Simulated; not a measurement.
# The substitutional impurity Cl_F in MgF2 (P4_2/mnm) at charge 0, part 2 of 2

Wanted: the geometry of Cl_F at charge 0 in MgF2 (P4_2/mnm), and the states that it brings. We take a cell of 72 host atoms with 1 F taken out and 1 Cl put in.

Plane-wave PAW DFT, PBEsol; relaxation and single points of a defect supercell.

So far: The structure; Geometry, PBEsol.

### Step 3. Single point on the relaxed structure

Level of this step: plane-wave PAW DFT, PBEsol; single point of a neutral defect supercell on the structure relaxed with PBEsol; PAW set soft_1.

The relaxed structure is kept and the sampling changed to a 2×2×2 shifted mesh. This run also reports how far each state near the gap is spread.

The sampling is now a 2×2×2 shifted mesh.

Contents of q0.point/input.yaml:

```yaml
crystal:
  checkpoint: "../q0.relax.run"
  host: checkpoint
basis:
  ecutwfc: 420
  xc_grid: 2
hamiltonian:
  xc: pbesol
  pseudopotentials: { kind: paw, paw: { folder: soft_1 }, xc_functional: pbe }
kpoints:
  mp_grid: { grid: [2, 2, 2], shift: [0.5, 0.5, 0.5] }
scf:
  occupations: { method: fermi_dirac, width: 0.01 }
  max_iter: 60
output:
  forces: true
  eigenvalues: true
  charged_corrections:
    epsilon: [2.03, 2.03, 2.06]
    static_epsilon: [5.73, 5.73, 4.84]
    defect_position: [0.401731, 0.598269, 0.5]
  eigenstates: { localisation: true }
  populations: true
  band_densities: [{ bands: [v1, v1] }, { bands: [c1, c1] }]
  write_density: true
  write_potential: true
  volumetric_format: npy
checkpoint:
  read: "../q0.relax.run"
  write: "../q0.point.run"
  compress: false
  write_wavefunctions: false
  write_every: 100000
```

Run with:

```sh
dft run input.yaml --threads 4 --pin off --max-ram 7536MiB --backend cpu --events-out ev --progress --plain --runs-dir out
```

Numbers of over 12 decimals in the logs are rounded to 6 here.

Output:

```text
[...]
crystal.checkpoint: the structure is that of <dir>, a `relax` run, at its step 5: its result, under pbesol at a charge of 0 e; 72 atoms read, 0 with a starting moment; crystal.structure_sha256 for this input is
[...]
Crystal: 72 atoms, lattice volume = 791.292 Å³
Basis set: ecut = 420 eV, 15483 PW (Γ), exchange–correlation on 128×128×128 points (8 copies of the dense FFT grid, shifted against one another)
Bands: 360, of which v1, the nominal top of the filled ones, is band 288 counted from 1 (287 counted from 0)
Symmetry: 1 space group operations
[...]
k-points: 4 of 8 (time reversal used)
[...]
iter 1 solved again at ethr=3.28e-8 eV; its pass at ethr=3.10e-3 eV (dr2=1.89e-4 eV) is discarded
[...]
SCF iter   3: F=-84690.220327 eV  HF=-84690.220327 eV  |F-HF|=8.99e-9  |Δ(HF+E_count)|=   4.89e-7  Δρ=2.70e-6  dr2=2.89e-8  ethr=1.74e-11  ⟨swp⟩=12.5  Hψ=9602  notcnv=0
SCF 1 converged in 3 iterations: F = -84690.220327 eV  dr2 = 2.89e-8
[...]
SCF converged after 3 iterations
Free energy (F): -84690.220327 eV
[...]
Internal energy: -84690.220327 eV  (E = F + TS)
E sigma→0 (E₀):  -84690.220327 eV
Fermi energy:    6.712663 eV
[...]
--- Forces (eV/Å), atoms counted from 1 ---
  atom   1  Mg     0.00215478     0.00044716    -0.00009600
  atom   2  Mg     0.00072476    -0.00062773     0.00042839
  [... 6 atoms left out ...]
  atom   9  F     -0.00192323    -0.00027497    -0.00031465
  [... 5 atoms left out ...]
  atom  15  F     -0.00097374    -0.00000177     0.00063638
  [... 9 atoms left out ...]
  atom  25  Mg     0.00237338    -0.00339272    -0.00003746
  [... 2 atoms left out ...]
  atom  28  Cl    -0.00984802     0.00986167     0.00036322
  atom  29  F     -0.00031521     0.00009259    -0.00005820
  [... 18 atoms left out ...]
  atom  48  F      0.00181032    -0.00170187     0.00008279
  [... 13 atoms left out ...]
  atom  62  Mg     0.00136672    -0.00221458    -0.00152685
  [... 2 atoms left out ...]
  atom  65  F      0.00126987     0.00069927    -0.00100387
  [... 2 atoms left out ...]
  atom  68  Mg     0.00072224    -0.00193659     0.00145533
  [... 2 atoms left out ...]
  atom  71  F      0.00182008     0.00155520     0.00117905
  [... 1 atom left out ...]
  max |Σ_I F_I| component: 1.71e-5 eV/Å
--- Band table (eV) ---
[...]
[... further k-points left out ...]
--- Löwdin populations: 72 sites ---
  site symbol       q [e]
     0     Mg      8.3448
     1     Mg      8.3438
  [... 6 atoms left out ...]
     8      F      7.7768
  [... 5 atoms left out ...]
    14      F      7.7768
  [... 9 atoms left out ...]
    24     Mg      8.3701
  [... 2 atoms left out ...]
    27     Cl      7.6700
    28      F      7.7765
  [... 18 atoms left out ...]
    47      F      7.7774
  [... 13 atoms left out ...]
    61     Mg      8.3693
  [... 2 atoms left out ...]
    64      F      7.7768
  [... 2 atoms left out ...]
    67     Mg      8.3693
  [... 2 atoms left out ...]
    70      F      7.7768
  [... 1 atom left out ...]
  spilling = 0.004324 (of n_electrons = 576.000000)
--- Band densities, each state counted as filled ---
  window                                       electrons  max residual (eV)  cut levels
  bands: [v1, v1]                               2.000000             1.2e-9           0
  bands: [c1, c1]                               2.000000             2.6e-4           0
```

It took 78 s on 4 threads of Arm Neoverse V1, shared host; peak memory 4.9 GiB.

Under PBEsol at a 2×2×2 shifted mesh the largest force component on this structure is 0.01 eV/Å.

From eigenstates.tsv, first k-point; energies on the run's zero. The participation number counts the atoms that a state is spread over, of 72; bands count from 0.

```csv
spin,band,energy (eV),occupation,participation,largest share on,share
both,282,2.056,2.00,27.6,F58,0.07
both,283,2.061,2.00,27.8,F4,0.07
both,284,2.230,2.00,41.5,F24,0.04
both,285,2.713,2.00,4.0,Cl28,0.47
both,286,2.947,2.00,2.6,Cl28,0.61
both,287,3.512,2.00,1.8,Cl28,0.74
both,288,9.914,0.00,70.5,F45,0.02
both,289,11.110,0.00,53.9,F51,0.03
both,290,11.148,0.00,57.1,F17,0.03
both,291,11.251,0.00,61.1,F6,0.03
both,292,12.088,0.00,56.5,F18,0.03
```

Under PBEsol at the first k-point of a 2×2×2 shifted mesh, the highest filled state is spread over 2 of 72 atoms, and the lowest empty one, 6.40 eV above it, is spread over 70 of 72 atoms.

Löwdin populations of the atoms near the centre, and their excess over far atoms of the same element, which can also hold differences between inequivalent host sites (the log counts sites from 0):

```csv
atom,distance from the centre (Å),electrons,excess
Cl28,0.09,7.670,-
Mg62,2.23,8.369,0.025
Mg68,2.23,8.369,0.025
Mg25,2.33,8.370,0.026
F48,2.66,7.777,0.001
F9,2.90,7.777,0.000
F15,2.90,7.777,0.000
F65,2.90,7.777,0.000
```

Smooth density of the highest filled band in the ab plane at fractional z = 0.500, through the centre, with atoms of Mg and F and Cl within 0.45 Å of it.

Ten steps, logarithmic in the rise over the least value, from '_' (0.00 Å⁻³) to '@' (0.84 Å⁻³), each cell a mean:
```
______________________________....__________________
______________________________::--..________________
____________________________::==..__________________
____________________________..::..__________________
____________________......__________________________
________________..::--==--::..______________________
________________..==******==::______________________
____________......==%%@@%%**--..____________________
__________..::==**++##@@@@##==..____________________
__________..--**%%@@######**--..____________________
__________..--**%%@@%%==----::______________________
____________::++##%%##++..__________________________
______..____..--==++++--..__________________________
__..::==::____..::::::..________::..________________
__::--::..____________________::..__________________
__....________________________..____________________
____________________________________________________
____________________________________________________
____________________________________________________
____________________________________________________
____________________________________________________
____________________________________________________
____________________________________________________
____________________________________________________
```
Columns run along a (9.3 Å), rows up along b (9.3 Å). Atoms in or near the plane, at fractional coordinates: Mg at (0.25, 0.25), F at (0.40, 0.10), F at (0.10, 0.41), Mg at (0.22, 0.78), Cl at (0.39, 0.60), F at (0.08, 0.92), Mg at (0.75, 0.25), F at (0.90, 0.10), F at (0.60, 0.40), Mg at (0.75, 0.75), F at (0.90, 0.60), F at (0.60, 0.90).

Smooth density of the lowest empty band in the ab plane at fractional z = 0.500, through the centre, with atoms of Mg and F and Cl within 0.45 Å of it.

Values in units of 1e-2 Å⁻³, 13 rows by 16 columns, each cell a mean:
```
0.2 1.3 0.2 0.2 0.3 0.3 0.3 0.2 0.1 0.9 0.4 0.2 0.3 0.3 0.3 0.2
0.2 1.1 0.2 0.2 0.3 0.3 0.3 0.2 0.1 1.4 0.6 0.2 0.4 0.4 0.3 0.2
0.2 0.2 0.2 0.2 0.2 0.2 0.2 0.2 0.1 0.1 0.2 0.2 0.3 0.4 0.4 0.3
0.3 0.4 0.3 0.2 0.1 0.1 0.1 0.1 0.1 0.3 0.4 0.3 0.3 0.2 0.2 0.2
0.2 0.3 0.3 0.2 0.1 0.3 0.5 0.3 0.1 0.2 0.3 0.4 0.2 0.1 0.9 0.2
0.2 0.3 0.2 0.2 0.1 0.3 0.6 0.4 0.1 0.2 0.3 0.3 0.2 0.2 1.5 0.3
0.2 0.1 0.1 0.1 0.1 0.1 0.1 0.1 0.1 0.1 0.1 0.2 0.3 0.2 0.2 0.2
0.1 2.0 0.7 0.1 0.3 0.2 0.2 0.2 0.1 1.2 1.1 0.1 0.4 0.4 0.4 0.3
0.1 0.4 0.2 0.2 0.3 0.4 0.3 0.3 0.1 0.5 0.4 0.1 0.3 0.5 0.4 0.3
0.3 0.3 0.3 0.3 0.3 0.3 0.3 0.3 0.3 0.3 0.3 0.2 0.3 0.3 0.4 0.3
0.3 0.4 0.4 0.4 0.3 0.1 0.2 0.1 0.3 0.4 0.5 0.4 0.2 0.1 0.2 0.1
0.2 0.3 0.4 0.4 0.3 0.2 2.0 0.6 0.2 0.4 0.4 0.4 0.3 0.3 2.2 0.4
0.1 0.1 0.2 0.3 0.3 0.1 0.3 0.1 0.2 0.2 0.3 0.3 0.3 0.1 0.3 0.1
```
Columns run along a (9.3 Å), rows up along b (9.3 Å). Atoms in or near the plane, at fractional coordinates: Mg at (0.25, 0.25), F at (0.40, 0.10), F at (0.10, 0.41), Mg at (0.22, 0.78), Cl at (0.39, 0.60), F at (0.08, 0.92), Mg at (0.75, 0.25), F at (0.90, 0.10), F at (0.60, 0.40), Mg at (0.75, 0.75), F at (0.90, 0.60), F at (0.60, 0.90).

Electrostatic potential energy in the ab plane at fractional z = 0.500, through the centre, with atoms of Mg and F and Cl within 0.45 Å of it. With pseudopotentials it is smooth inside the atoms' cores, unlike the true potential.

Values in eV, 13 rows by 16 columns, each cell a mean:
```
 -8 -33  -8   9   9  10   9   8   1 -21  -7  10  10  10   9   8
 -4 -27  -9  -6  -1   7  10  10  -2 -33 -19   5   4   7   9  10
 10   6 -15 -55 -41   1   9  11  10   6   0 -31 -39  -4   8  10
 10   8  -5 -35 -23   1   1   7  10   9  -1 -43 -51  -9   7  10
 10   9   7   5   4 -20 -32 -18   7   9   7   0  -1  -5 -25  -5
  8   9  10  10   7 -18 -32 -18   6   9  10  10  10  -4 -33 -12
  7  -2   5  11  10   7   2   5   7   3   6  11  11  10   7   7
 -2 -38 -25   8   8   9  10   9   1 -34 -26   7   9   9  10   9
  8  -8  -5  -9 -15   1   8  10   8 -13 -10  -6 -12   2   8  10
 11   9   0 -46 -58 -15   7  10  11   9   0 -46 -57 -15   7  10
 11   9   5 -15 -23  -3  -4   6  11   9   4 -17 -26  -4  -6   6
  9  10   9   8   7  -9 -39 -18   9   9   9   7   7 -12 -40 -15
  8   8  10  10  11   6  -8   1   8   9  10  11  11   6  -7   3
```
Columns run along a (9.3 Å; values clipped at the 3rd and 97th percentile), rows up along b (9.3 Å). Atoms in or near the plane, at fractional coordinates: Mg at (0.25, 0.25), F at (0.40, 0.10), F at (0.10, 0.41), Mg at (0.22, 0.78), Cl at (0.39, 0.60), F at (0.08, 0.92), Mg at (0.75, 0.25), F at (0.90, 0.10), F at (0.60, 0.40), Mg at (0.75, 0.75), F at (0.90, 0.60), F at (0.60, 0.90).

From the caveats of place-levels on the PBEsol run of this state at a 2×2×2 shifted mesh, each cut to its opening words:

- charge 0: its displacements don't fall off away from the defect: farther atoms stand 0.049 Å off the host's places

### Step 4. Outcome

| Quantity | Value |
| --- | --- |
| charge | 0 |
| total moment | none, the run has no spin polarisation |
| energy gained in the first finished relaxation of this state as set up | 2.47 eV, from the randomly displaced start |
| largest displacement from the ideal sites | 0.34 Å |
| neighbours of Cl28 | Mg 2.24, Mg 2.29, Mg 2.29, F 2.75, F 2.90, F 2.90, F 2.90, F 2.90, F 2.95, F 2.95, F 2.95, F 2.95 Å |
| move of Cl28 off its site | 0.09 Å |
| highest filled state at the first k-point | spread over 2 of 72 atoms |
| lowest empty state at the first k-point | 6.40 eV above it, spread over 70 of 72 atoms |

At charge 0 the cell relaxes by 2.47 eV from its start (a figure that depends in part on that start) in its first finished relaxation; after the last one (PBEsol) atoms stand up to 0.34 Å from the ideal sites; at the first k-point the highest filled state is spread over 2 of 72 atoms and the lowest empty one lies 6.40 eV above it. place-levels (PBEsol) holds charge 0 at 0 μB, and puts (+1/0) at 0.26 eV and (0/−1) at 6.93 eV (with band filling) above the valence top, with a gap of 6.89 eV. The energy fell by 2.470 eV from the randomly displaced start; against the sites as typed, Mg25 ends farthest off, by 0.34 Å, once the mean shift is taken out. What this leaves open: PBEsol makes the gap too small and tends to spread out bound carriers.

[Logs are printed without paths, hosts, clocks, repeated set-up lines and the standing remarks that a program may print on its own settings, such as how far it seeks lower states.]

[Hosts, paths, dates, database ids (printed as entryN), source tags and the programs' standing remarks are cut or masked in the printed files.]

[A defect's name tells the site on which it was built; relaxed atoms can leave that site.]

[For some hosts the program warned that the k-mesh of the response run may be too coarse for force constants and the static dielectric constant; such warnings are not shown here.]
